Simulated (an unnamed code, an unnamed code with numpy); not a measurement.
# ZrO2: deformation potentials from strained cells, part 2 of 2

Aim: how do the band edges of ZrO2 move and split under small strains? The cell was relaxed beforehand at this level; its volume lies 0.6 % under that of the starting entry.

unnamed code; DFT PBEsol, scalar-relativistic, plane waves, PAW; PAW set soft_1.

So far. Step 5 (Strained cell: uniform, -0.5 %): The pressure is 3.06 GPa.

## (9) Strained cell: along z, -0.5 %

The cell differs from the one that the last finished run ended in (c 5.204 → 5.153 Å).

input.yaml

```yaml
crystal:
  lattice:
    - [3.5844375857, 0.0, 0.0]
    - [0.0, 3.5844375857, 0.0]
    - [0.0, 0.0, 5.1525188119]
  atoms:
    - { symbol: Zr, position: [0.0, 0.0, 0.0] }
    - { symbol: Zr, position: [0.5, 0.5, 0.5] }
    - { symbol: O, position: [0.0, 0.5, 0.2012147424] }
    - { symbol: O, position: [0.0, 0.5, 0.7012147424] }
    - { symbol: O, position: [0.5, 0.0, 0.2987852576] }
    - { symbol: O, position: [0.5, 0.0, 0.7987852576] }
kpoints:
  mp_grid: { grid: [4, 4, 4] }
hamiltonian:
  xc: pbesol
  pseudopotentials: { kind: paw, paw: { folder: soft_1 }, xc_functional: pbe }
scf:
  occupations: { method: gaussian, width: 0.01 }
  n_extra_bands: 9
output:
  forces: true
  stress: true
  eigenvalues: true
  eigenstates:
    kpoints:
      - [0.0, 0.0, 0.0]
      - [0.0, 0.5, 0.0]
      - [0.5, 0.0, 0.0]
      - [-0.21627841, -0.21627841, 0.0]
      - [-0.21627841, 0.21627841, 0.0]
  write_potential: true
  volumetric_format: npy
basis:
  ecutwfc: 600.0
relax:
  adjacent_minimum: "off"
  f_tol: 0.002
  max_steps: 30
```

Launch:

```console
$ dft run input.yaml --threads 8 --pin off --max-ram 16384MiB --backend cpu --events-out ev --progress --plain --runs-dir out
```

Elapsed: 3.4 s, on 8 threads of Arm Neoverse V1, shared host; peak memory 0.5 GiB; 21 s of CPU time.

From the run's Fermi level; bands 1 to 24 are filled. Levels at the listed points:

```
     k1       k2  k3  band 22 (eV)  band 23 (eV)  band 24 (eV)  band 25 (eV)  band 26 (eV)  band 27 (eV)
      0        0   0        -2.127        -2.127        -2.094          1.99         2.511         3.156
      0      0.5   0        -3.463        -2.095        -2.095         2.421         2.421         3.418
    0.5        0   0        -3.463        -2.095        -2.095         2.421         2.421         3.418
-0.2163  -0.2163   0        -2.255        -2.159        -1.974         2.798         3.025         3.083
-0.2163   0.2163   0        -2.255        -2.159        -1.974         2.798         3.025         3.083
```

## (10) Deformation potentials

Levels of different cells share no zero. Differences between bands need none; single edges are taken against the potential at the nuclei and a deep semicore band.

This step: DFT PBEsol, scalar-relativistic, plane waves, PAW; PAW set soft_1 (unnamed code with numpy post-processing).

Numbers from this step:

```yaml
modulus_for_uniform_scaling_voigt: 196.2 GPa
conduction_volume_potential: 1.243 eV, from the deepest semicore band
valence_volume_potential: 4.422 eV, from the deepest semicore band
longitudinal_constants: 372.1, 372.1, 308 GPa, along x, y and z of the run's Cartesian frame, ions relaxed
effective_acoustic_potentials: 3.64, 6 eV, electrons and holes, as the scattering model takes them: the volume part, with a shear part where a uniaxial potential or b and d were obtained; below cubic symmetry the r.m.s. over the strain directions that were run, each counted once
bulk_modulus: 184.5 GPa
volume_deformation_potential_of_the_gap: -3.179 eV, dE_gap/dlnV
pressure_coefficient_of_the_gap: 3.3 meV/GPa
```

Central differences at +-0.005; hydro per unit volume strain; mean over a degenerate set; potential at the nuclei: smooth potential under a Gaussian of 0.2 Å, mean over atoms; neither reference gives absolute potentials. Deformation, by row:

```
strain        band     point  kx (Å⁻¹)  ky (Å⁻¹)  kz (Å⁻¹)  dE/d(strain), from the electrostatic potential at the nuclei (eV)  the same from the deepest semicore band (eV)  lowest branch less the mean (eV)  highest branch less the mean (eV)
 hydro  conduction         Γ         0         0         0                                                             -0.204                                         1.243                                 -                                  -
 hydro  conduction         X         0    -0.876         0                                                             -0.938                                         0.509                                 0                                  0
 hydro     valence  Γ-M 0.43    -0.379    -0.379         0                                                              2.975                                         4.422                                 -                                  -
    xx  conduction         Γ         0         0         0                                                             -2.689                                        -0.695                                 -                                  -
    xx  conduction         X         0    -0.876         0                                                              0.373                                         2.366                                 0                                  0
    xx  conduction         X    -0.876         0         0                                                             -6.473                                        -4.479                                 0                                  0
    xx     valence  Γ-M 0.43    -0.379    -0.379         0                                                              6.024                                         8.017                                 -                                  -
    zz  conduction         Γ         0         0         0                                                              4.752                                         5.094                                 -                                  -
    zz  conduction         X         0    -0.876         0                                                              3.272                                         3.613                                 0                                  0
    zz     valence  Γ-M 0.43    -0.379    -0.379         0                                                             -3.134                                        -2.793                                 -                                  -
```

One per cent more volume, by uniform scaling, moves the gap of 4.00 eV by -32 meV.

## (11) Summary of results

- modulus for uniform scaling (Voigt): 196.2 GPa
- conduction volume potential: 1.243 eV, from the deepest semicore band
- valence volume potential: 4.422 eV, from the deepest semicore band
- longitudinal constants: 372.1, 372.1, 308 GPa, along x, y and z of the run's Cartesian frame, ions relaxed
- effective acoustic potentials: 3.64, 6 eV, electrons and holes, as the scattering model takes them: the volume part, with a shear part where a uniaxial potential or b and d were obtained; below cubic symmetry the r.m.s. over the strain directions that were run, each counted once
- bulk modulus: 184.5 GPa
- volume deformation potential of the gap: -3.179 eV, dE_gap/dlnV
- pressure coefficient of the gap: 3.3 meV/GPa

The gap changes by -3.18 eV per unit of uniform volume strain, and by 3 meV per GPa of hydrostatic pressure. Uniform shrinking of the cell opens the gap. Pressure strains the axes unevenly, so the pressure coefficient follows from the strain along each axis and is not the volume potential over the bulk modulus. Differences between bands need no reference. Shifts of a single edge depend on the reference, and neither one used here is absolute. Spin–orbit coupling is left out, which can shift and split bands of the heavier elements. A valley off the symmetry points is so flat that its masses mean little at room temperature. The PAW files were made for PBE, whichever functional acts on the valence electrons. Below cubic symmetry pressure strains the axes unequally, so the pressure coefficient is built from the potentials along the axes and differs from −a/B.

[Launcher and loader lines and one remark on files are left out of these logs.]

[Logs are printed without paths, hosts, clocks, repeated set-up lines and the standing remarks that a program may print on its own settings, such as how far it seeks lower states.]

[Hosts, paths, dates, database ids (printed as entryN), source tags and the programs' standing remarks are cut or masked in the printed files.]
